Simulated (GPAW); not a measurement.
# Calculated records

### MoS2: optical spectrum from first principles

Symmetry: R3m, No. 160, trigonal system. The conventional cell has a = 3.160 Å, b = 3.160 Å, c = 18.450 Å, α = 90.00°, β = 90.00°, γ = 120.00°. Mo has 6 S at 2.39 Å nearest. Nearest to S lie 3 Mo at 2.39 Å. S has 3 Mo at 2.39 Å nearest. Farther neighbours and most contacts between anions are not listed.

* method: DFT, LDA, plane-wave PAW (GPAW data sets), scalar-relativistic, RPA, optical limit (and 2 further levels or steps)
* program: GPAW 26.7.0
* settings of one run: response mesh 18×18×18, line width 0.1 eV, local field cutoff 80 eV, cutoff 450 eV, RPA kernel
* cost: 3 runs, 12 min in all on 1 thread of Intel Xeon 6975P-C (Granite Rapids), shared host (the runs of this entry)
* notes: In this version of GPAW the matrix elements of the optical limit are incomplete, which can lower ε − 1 by up to a tenth where first-row anions or d states rule, and shift it by more in d metals. Excitons and phonon-assisted transitions are missing; LDA gaps are as a rule too small, which pulls the onset down and ε∞ up. Distinct maxima of Im ε, read by a parabola through the highest points, lie at 1.94 eV (6.7), 2.96 eV (26), 4.46 eV (14) and 10.16 eV (4.4) for E ∥ x.
* electronic dielectric constant ε∞, mean over x, y and z (by symmetry where fewer were run) (RPA): 11.2
* main peak of Im epsilon, first axis: 2.96 eV

At this level (LDA, RPA) MoS2 has a mean ε∞ = 11.2 and n = 3.82 at 1550 nm (E ∥ x), and Im ε peaks at 3.0 eV (E ∥ x). On the mesh the gap is 0.86 eV and the least direct gap 1.69 eV, so on this mesh the band edges lie at different points.

[Hosts, paths, dates, database ids (printed as entryN), source tags and the programs' standing remarks are cut or masked in the printed files.]
